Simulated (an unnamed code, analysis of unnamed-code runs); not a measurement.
# H_i (bond centre, by F) in K2TiF6 (P-3m1), charge 0, part 2 of 2

Aim: the structure, spin and electronic states of H_i (bond centre, by F) in K2TiF6 (P-3m1) with charge 0. The model is a cell of 54 host atoms with 1 H put in.

unnamed code; plane-wave PAW DFT, r2SCAN; relaxation and single points of a defect supercell.

So far: Starting point; Relaxation, r2SCAN.

## Step 2: Relaxation, r2SCAN (continued)

Level of this step: plane-wave PAW DFT, r2SCAN; relaxation of all atoms of a defect supercell; PAW set soft_1 (unnamed code).

Relaxation path:

| step | energy less that of the first step (eV) | largest force component (eV/Å) |
| --- | --- | --- |
| 1 | 0.0000 | 30.9292 |
| 2 | -6.8201 | 13.1985 |
| 3 | -10.2586 | 6.2453 |
| 4 | -12.1342 | 1.7489 |
| 5 | -12.5378 | 1.6720 |
| 6 | -12.7512 | 1.5294 |
| 7 | -12.9610 | 1.1266 |
| 8 | -13.1514 | 1.2790 |
| 9 | -13.3665 | 1.3083 |
| 10 | -13.5876 | 0.9368 |
| 11 | -13.7866 | 0.5683 |
| 12 | -13.9417 | 0.7739 |
| 13 | -13.9942 | 0.2523 |
| 14 | -13.9684 | 0.1501 |
| 15 | -14.0149 | 0.1539 |
| 16 | -14.0218 | 0.0386 |
| 17 | -14.0226 | 0.0365 |
| 18 | -14.0231 | 0.0096 |

Relaxation step 14 was tried and not accepted.

The atoms that moved most (Å, from the sites as typed, ahead of the random displacement, the mean shift of all atoms taken out):

| atom | dx | dy | dz | length |
| --- | --- | --- | --- | --- |
| H55 | -0.533 | -0.387 | -1.744 | 1.864 |
| F23 | 0.052 | 0.170 | 0.337 | 0.381 |
| F15 | 0.051 | -0.162 | -0.271 | 0.320 |
| K2 | -0.100 | -0.124 | 0.161 | 0.226 |
| F44 | -0.132 | -0.026 | 0.155 | 0.205 |
| K6 | -0.096 | 0.137 | -0.102 | 0.196 |
| F54 | 0.030 | -0.039 | 0.163 | 0.170 |
| F48 | -0.122 | 0.046 | -0.082 | 0.154 |

The largest force component ends at 0.0096 eV/Å, within the tolerance of 0.01 eV/Å. The energy fell by 14.02 eV, counted from the randomly displaced start.

Neighbours of H55 at the end:

| atom | distance (Å) |
| --- | --- |
| F15 | 1.136 |
| F23 | 1.138 |
| F21 | 2.453 |
| F17 | 2.469 |
| Ti36 | 2.694 |
| Ti9 | 2.695 |
| K2 | 2.697 |
| K6 | 2.702 |

Among the atoms that came to bonding distance: F23–H55 1.14 Å (from 3.32).

## Step 3: Levels and charges at this geometry

This run also reports how far each state near the gap is spread, and the spin density at the nuclei.

File q0_M1.point/input.yaml:

```yaml
crystal:
  checkpoint: "../q0_M1.relax_smeared.run"
  host: checkpoint
basis:
  ecutwfc: 500
  xc_grid: 2
hamiltonian:
  xc: r2scan
  pseudopotentials: { kind: paw, paw: { folder: soft_1 } }
kpoints:
  mp_grid: { grid: [1, 1, 1] }
magnetization:
  spin_polarized: true
  initial_magnetization: 1
  spin_locking: { lock_magnetization: hard }
scf:
  occupations: { method: fermi_dirac, width: 0.01 }
  max_iter: 60
output:
  forces: true
  eigenvalues: true
  charged_corrections:
    epsilon: [2.35, 2.35, 2.3]
    static_epsilon: [9.48, 9.48, 10.72]
    defect_position: [0.666667, 0.412543, 0.443075]
  eigenstates: { localisation: true }
  populations: true
  efg: {}
  band_densities: [{ bands: [v1, v1] }, { bands: [c1, c1] }]
  write_density: true
  write_potential: true
  volumetric_format: npy
checkpoint:
  read: "../q0_M1.relax_smeared.run"
  write: "../q0_M1.point.run"
  compress: false
  write_wavefunctions: false
  write_every: 100000
```

Launch:

```bash
dft run input.yaml --threads 4 --pin off --max-ram 11304MiB --backend cpu --events-out ev --progress --plain --runs-dir out
```

Numbers of over 12 decimals in the logs are rounded to 6 here.

The program printed:

```text
[...]
crystal.checkpoint: the structure is that of <dir>, a `relax` run, at its step 18: its result, under r2scan at a charge of 0 e; 55 atoms read, 0 with a starting moment; crystal.structure_sha256 for this input is
[...]
Crystal: 55 atoms, lattice volume = 777.746 Å³
Basis set: ecut = 500 eV, 19761 PW (Γ), exchange–correlation on 150×150×144 points (8 copies of the dense FFT grid, shifted against one another)
Bands: 272, of which v1, the nominal top of the filled ones, is band 217 counted from 1 (216 counted from 0)
Symmetry: 1 space group operations
[...]
k-points: 1
[...]
Stability of the state it starts from, as read at its close in the collinear treatment: not read, because the mixer in use, unlike msr1, does not test its closes by its own steps (another_mixer); its run was given moments
Starting moments: Σ|m| = 1 μB on 55 of 55 sites; this step starts from the density that it was given
[...]
SCF iter   1: F=—  HF=-62788.101041 eV  |F-HF|=—  |Δ(HF+E_count)|=         —  Δρ=1.90e-7 (↑1.90e-7 ↓1.09e-7)  dr2=4.01e-10  dr2_τ=6.74e-12  dr2_m=1.94e-11  M=1.000 μB ∫|m|=1.098 μB  β_m=1.20  ethr=1.00e-12  ⟨swp⟩=3.0  Hψ=1356  notcnv=0
[...]
spin=Collinear: Resta preconditioning applied to the charge; magnetization (m = ρ↑ − ρ↓) channel mixes plain (no charge-response kernel on spin).
SCF iter   2: F=-62788.101041 eV  HF=-62788.101041 eV  |F-HF|=4.25e-9  |Δ(HF+E_count)|=  5.09e-11  Δρ=6.44e-7 (↑6.44e-7 ↓1.03e-7)  dr2=5.46e-9  dr2_τ=8.05e-11  dr2_m=7.22e-10  M=1.000 μB ∫|m|=1.098 μB  ethr=1.00e-12  ⟨swp⟩=5.0  Hψ=2061  notcnv=0
SCF 1 converged in 2 iterations: F = -62788.101041 eV  dr2 = 5.46e-9
[...]
this state was not tested for a lower state beside it, because the mixer in use, unlike msr1, does not test its closes by its own steps (another_mixer; see scf.mixing.algorithm and scf.lower_state_search)
SCF converged after 2 iterations
Magnetization: 1.0000 μB (217.0000 up, 216.0000 down)
Absolute magnetization: 1.0927 μB (∫|ρ↑−ρ↓|, with the PAW one-centre terms)
[...]
Per-site moments (μB) at R_I (Å): [(2.0306574314155272e-5, 1.134692), (2.5187765196113258e-5, 1.112682), (1.4726375782029989e-5, 1.139640), [... 52 left out ...]
Free energy (F): -62788.101041 eV
[...]
Internal energy: -62788.097824 eV  (E = F + TS)
E sigma→0 (E₀):  -62788.099432 eV
Entropy (-TS):   -0.003217 eV (-0.058 meV/atom)
Fermi energy:    6.603381 (↑ 6.603383, ↓ 3.989740) eV
[...]
--- Forces (eV/Å), atoms counted from 1 ---
  atom   1  K     -0.00050824     0.00017933    -0.00035092
  atom   2  K     -0.00028649    -0.00040607     0.00038978
  [... 9 atoms left out ...]
  atom  12  F      0.00823827     0.00260945    -0.00187296
  [... 2 atoms left out ...]
  atom  15  F     -0.00561890    -0.00058828     0.00074902
  [... 1 atom left out ...]
  atom  17  F     -0.00298018     0.00966470     0.00407801
  [... 5 atoms left out ...]
  atom  23  F     -0.00418279     0.00129047     0.00368571
  [... 12 atoms left out ...]
  atom  36  Ti     0.00014653     0.00555220     0.00399497
  [... 11 atoms left out ...]
  atom  48  F     -0.00101195    -0.00885241    -0.00718503
  [... 1 atom left out ...]
  atom  50  F     -0.00201941    -0.00334564     0.00366046
  [... 3 atoms left out ...]
  atom  54  F      0.00053961    -0.00416864     0.00151537
  atom  55  H      0.00359559     0.00146647    -0.00598756
  max |Σ_I F_I| component: 4.99e-3 eV/Å
--- PAW observables at the nuclei: V_zz in 10²¹ V/m², potentials from the cell's mean, atoms counted from 1 ---
  atom   1  K  V_zz =    -0.558682   η = 0.4562   by run symmetry: allowed
            electrostatic potential = -2064.622945 V   contact ρ = 35041.205605 e/Å³   contact ρ_s (e/Å³): all electrons -0.001377, valence -0.001346
  [... 20 lines on atoms farther from the defect left out ...]
  atom  12  F  V_zz =    +3.810303   η = 0.2461   by run symmetry: allowed
[...]
atom  15  F  V_zz =   +10.265648   η = 0.5239   by run symmetry: allowed
[...]
atom  17  F  V_zz =    +3.955577   η = 0.2829   by run symmetry: allowed
[...]
atom  23  F  V_zz =   +10.215015   η = 0.5254   by run symmetry: allowed
[...]
atom  36  Ti V_zz =    -3.824506   η = 0.3247   by run symmetry: allowed
[...]
atom  48  F  V_zz =    +3.758908   η = 0.4033   by run symmetry: allowed
[...]
atom  50  F  V_zz =    +3.648220   η = 0.4261   by run symmetry: allowed
[...]
atom  54  F  V_zz =    +4.758581   η = 0.6591   by run symmetry: allowed
[...]
atom  55  H  V_zz =    +0.786872   η = 0.0020   by run symmetry: allowed
[...]
--- Band table (eV) ---
[...]
--- Löwdin populations: 55 sites ---
  site symbol       q [e]    m [muB]
     0      K      8.1493     0.0000
     1      K      8.1473     0.0001
  [... 9 atoms left out ...]
    11      F      7.5659    -0.0034
  [... 2 atoms left out ...]
    14      F      7.5065     0.0000
  [... 1 atom left out ...]
    16      F      7.5799     0.0013
  [... 5 atoms left out ...]
    22      F      7.5075     0.0002
  [... 12 atoms left out ...]
    35     Ti     10.3526     0.4555
  [... 11 atoms left out ...]
    47      F      7.5708     0.0020
  [... 1 atom left out ...]
    49      F      7.5685    -0.0031
  [... 3 atoms left out ...]
    53      F      7.5432     0.0064
    54      H      0.5546     0.0021
  spilling = 0.002796 (of n_electrons = 433.000000)
--- Band densities, each state counted as filled ---
  window                                       electrons  max residual (eV)  cut levels
  bands: [v1, v1]                    1.000000 + 1.000000             5.6e-6           0
  bands: [c1, c1]                    1.000000 + 1.000000             5.6e-6           0
```

Wall time 25 s (4 threads of Arm Neoverse V1, shared host); peak memory 1.8 GiB; 94 s of CPU time.

States next to the filling edge at the first k-point, on the run's own zero (eigenstates.tsv). The participation number counts the atoms that a state is spread over, of 55; bands count from 0.

| spin | band | energy (eV) | occupation | participation | largest share on | share |
| --- | --- | --- | --- | --- | --- | --- |
| down | 210 | 1.101 | 1.00 | 22.6 | F45 | 0.08 |
| down | 211 | 1.112 | 1.00 | 14.8 | F49 | 0.11 |
| down | 212 | 1.118 | 1.00 | 14.7 | F37 | 0.10 |
| down | 213 | 1.161 | 1.00 | 13.9 | F54 | 0.13 |
| down | 214 | 1.178 | 1.00 | 13.1 | F21 | 0.11 |
| down | 215 | 1.262 | 1.00 | 12.6 | F27 | 0.11 |
| down | 216 | 6.721 | 0.00 | 5.6 | Ti34 | 0.27 |
| down | 217 | 6.736 | 0.00 | 4.1 | Ti34 | 0.37 |
| down | 218 | 6.739 | 0.00 | 4.4 | Ti34 | 0.34 |
| down | 219 | 6.762 | 0.00 | 4.0 | Ti8 | 0.39 |
| down | 220 | 6.764 | 0.00 | 5.9 | Ti35 | 0.27 |
| up | 211 | 1.111 | 1.00 | 15.7 | F49 | 0.11 |
| up | 212 | 1.115 | 1.00 | 15.3 | F37 | 0.10 |
| up | 213 | 1.153 | 1.00 | 16.5 | F54 | 0.10 |
| up | 214 | 1.181 | 1.00 | 12.8 | F21 | 0.11 |
| up | 215 | 1.267 | 1.00 | 12.3 | F27 | 0.11 |
| up | 216 | 6.571 | 0.96 | 3.4 | Ti9 | 0.38 |
| up | 217 | 6.636 | 0.04 | 3.8 | Ti9 | 0.36 |
| up | 218 | 6.685 | 0.00 | 5.8 | Ti34 | 0.28 |
| up | 219 | 6.725 | 0.00 | 4.9 | Ti34 | 0.32 |
| up | 220 | 6.729 | 0.00 | 5.8 | Ti34 | 0.26 |
| up | 221 | 6.730 | 0.00 | 5.7 | Ti7 | 0.30 |

Under r2SCAN at the zone centre alone, the highest filled state is spin up, spread over 3 of 55 atoms, and the lowest empty one, 0.07 eV above it, is spin up, spread over 4 of 55 atoms.

Löwdin populations of the atoms near the centre, and their excess over far atoms of the same element, which can also hold differences between inequivalent host sites (the log counts sites from 0):

| atom | distance from the centre (Å) | electrons | excess |
| --- | --- | --- | --- |
| F15 | 1.03 | 7.506 | -0.036 |
| Ti36 | 1.08 | 10.353 | 0.077 |
| H55 | 1.87 | 0.555 | - |
| F48 | 1.99 | 7.571 | 0.029 |
| F50 | 2.05 | 7.569 | 0.026 |
| F12 | 2.17 | 7.566 | 0.024 |
| F17 | 2.23 | 7.580 | 0.038 |
| F54 | 2.94 | 7.543 | 0.001 |

The largest moments in the atoms' spheres: Ti36 0.34, Ti9 0.34, Ti35 0.01, Ti7 0.01, Ti8 0.01, Ti34 0.01 μB.

Isotropic hyperfine couplings from the contact spin densities (Fermi contact term with core polarisation, no dipolar part), the largest:

| atom | isotope | distance from the centre (Å) | contact spin density (e/Å³) | A (MHz) |
| --- | --- | --- | --- | --- |
| Ti36 | 47Ti | 1.08 | -0.500 | 18.7 |
| Ti9 | 47Ti | 4.20 | -0.498 | 18.6 |
| F48 | 19F | 1.99 | 0.0161 | 10.1 |
| F54 | 19F | 2.94 | 0.0139 | 8.7 |
| F39 | 19F | 4.51 | 0.0131 | 8.2 |
| F17 | 19F | 2.23 | 0.00933 | 5.8 |
| F44 | 19F | 4.70 | 0.00883 | 5.5 |
| F42 | 19F | 4.27 | 0.00868 | 5.4 |
| H55 | 1H | 1.87 | 0.00724 | 4.8 |
| F27 | 19F | 3.90 | 0.00577 | 3.6 |

Spin density in the bc plane at fractional x = 0.667, through the centre, with atoms of K and Ti and F within 0.45 Å of it.

Ten even steps from '0' (-0.01 e/Å³) to '9' (0.43 e/Å³), each cell a mean:
```
0000000028410000000000000000
0000000037300000000000000000
0000000012100000000000000000
0000000000000000000000000000
0000000000000000000000000000
0000000000000000000000000000
0000000000000000000000000000
0000000000000000000000000000
0000000011000000000000000000
0000000035100000000000000000
0000000159310000000000000000
0000001589741000000000000000
0000000259310000000000000000
0000000036100000000000000000
0000000001000000000000000000
0000000000000000000000000000
0000000000000000000000000000
0000000000000000000000000000
0000000000000000000000000000
0000000000000000000000000000
0000000000000000000000000000
0000000013200000000000000000
0000000039300000000000000000
0000000039510000000000000000
```
Columns run along b (9.9 Å), rows up along c (9.2 Å). Atoms in or near the plane, at fractional coordinates: K at (0.00, 0.35), K at (0.69, 0.14), Ti at (0.34, 0.00), F at (0.47, 0.36), F at (0.17, 0.11), K at (0.00, 0.86), K at (0.67, 0.66), Ti at (0.32, 0.51), F at (0.50, 0.90), F at (0.17, 0.63).

Electrostatic potential energy in the bc plane at fractional x = 0.667, through the centre, with atoms of K and Ti and F within 0.45 Å of it. With pseudopotentials it is smooth inside the atoms' cores, unlike the true potential.

Ten even steps from '0' (-39 eV) to '9' (10 eV), each cell a mean:
```
7899997300037668999999999988
3579998632355103999999999863
0158999877785002899999999730
0158999999998436999999999720
1368999999999999999999999851
6789999999999999987789999986
9999889999999999742258999999
9997326999999998610026899999
9994003888899998610026999999
9996114643578999742258999999
9999776300148999887789999999
9999986200037999999999999999
8899987300148999999999999988
3579998643477579999999999864
0158999887873027999999999730
0058999999972016999999999720
1268999999985348999999999841
5789999999988899998889999876
8999999999998999875457999998
9999668999999999741015899999
9995104888899999730004899999
9994003765678999841025899999
9998446510147999975568999999
9999997300027999998889999999
```
Columns run along b (9.9 Å; values clipped at the 3rd and 97th percentile), rows up along c (9.2 Å). Atoms in or near the plane, at fractional coordinates: K at (0.00, 0.35), K at (0.69, 0.14), Ti at (0.34, 0.00), F at (0.47, 0.36), F at (0.17, 0.11), K at (0.00, 0.86), K at (0.67, 0.66), Ti at (0.32, 0.51), F at (0.50, 0.90), F at (0.17, 0.63).

Valence density in the bc plane at fractional x = 0.667, through the centre, with atoms of K and Ti and F within 0.45 Å of it. It is the smooth field of the valence electrons, not physical close to the nuclei.

Ten steps, logarithmic in the rise over the least value, from '0' (0 e/Å³) to '9' (11 e/Å³), each cell a mean:
```
3210112589864554200000000012
6531001357646897410000000246
7742000122236998410000001367
7752000000124675310000001367
7641000000002332111100000256
4321110000000001124321000124
1112442100000001356653000001
0025785310000001477764100000
0037997421111001467764100000
0026886455421101356652000000
0013554688741000123321000000
0001123799852100000000000000
2210012589742211000000000012
6531001355435653100000000245
7642001112247985200000001367
7752000000248985200000001367
7641000000136764100000000357
5420000000023331112211000134
1111221000011110135543100001
0014564200111100357765200000
0036996311111101367775200000
0036997434321000257764200000
0024675478741100134542000000
0012333689962221111110000000
```
Columns run along b (9.9 Å), rows up along c (9.2 Å). Atoms in or near the plane, at fractional coordinates: K at (0.00, 0.35), K at (0.69, 0.14), Ti at (0.34, 0.00), F at (0.47, 0.36), F at (0.17, 0.11), K at (0.00, 0.86), K at (0.67, 0.66), Ti at (0.32, 0.51), F at (0.50, 0.90), F at (0.17, 0.63).

From the caveats of place-levels on the r2SCAN run of this state at the zone centre alone, each cut to its opening words:

- charge 0 (1 μB): its only k-point is the zone centre, where a defect's energies can be off by tenths of an eV or more
- charge 0 (1 μB): 2 of its atoms bear a moment where their sites in the host bear none, a quarter or more of an element's: the host was run without spin, so run it with spin
- charge 0 (1 μB): its displacements don't fall off away from the defect: farther atoms stand 0.034 Å off the host's places
- charge 0 (1 μB): flagged: stability check not made

## Step 4: What came out

```yaml
charge: 0
total_moment: 1.00 μB, locked in the input
energy_gained_in_the_first_finished_relaxation_of_this_state_as_set_up: 14.02 eV, from the start as set up
largest_displacement_from_the_places_given_at_the_start: 1.86 Å
neighbours_of_h55: F 1.14, F 1.14, F 2.45, F 2.47, Ti 2.69, Ti 2.70, K 2.70, K 2.70 Å
highest_filled_state_at_the_first_k_point: spin up, spread over 3 of 55 atoms
lowest_empty_state_at_the_first_k_point: 0.07 eV above it, spin up, spread over 4 of 55 atoms
largest_moment_in_an_atom_s_sphere: 0.34 μB on Ti36; 1 other comes within a tenth of that
largest_contact_hyperfine_coupling: 18.7 MHz (47Ti, Ti36)
```

What this shows: At charge 0 the cell relaxes by 14.02 eV from its start (a figure that depends in part on that start) in its first finished relaxation; after the last one (r2SCAN) atoms stand up to 1.86 Å from the places given at the start; at the first k-point the highest filled state is spread over 3 of 55 atoms and the lowest empty one lies 0.07 eV above it. place-levels (r2SCAN) holds charge 0 at 1 μB, and puts (+1/0) at 4.98 eV above the valence top, with a gap of 5.47 eV. The energy fell by 14.023 eV from the randomly displaced start; against the sites as typed, H55 ends farthest off, by 1.86 Å, once the mean shift is taken out. H55 ends 1.87 Å from where it was put, so the defect's name tells the start alone. What this leaves open: sampling at the zone centre alone can move energies of charged and open-shell states by tenths of an eV or more in cells of this size; r2SCAN makes the gap too small and tends to spread out bound carriers.

[Logs are printed without paths, hosts, clocks, repeated set-up lines and the standing remarks that a program may print on its own settings, such as how far it seeks lower states.]

[Hosts, paths, dates, database ids (printed as entryN), source tags and the programs' standing remarks are cut or masked in the printed files.]

[A defect's name tells the site on which it was built; relaxed atoms can leave that site.]

[For some hosts the program warned that the k-mesh of the response run may be too coarse for force constants and the static dielectric constant; such warnings are not shown here.]
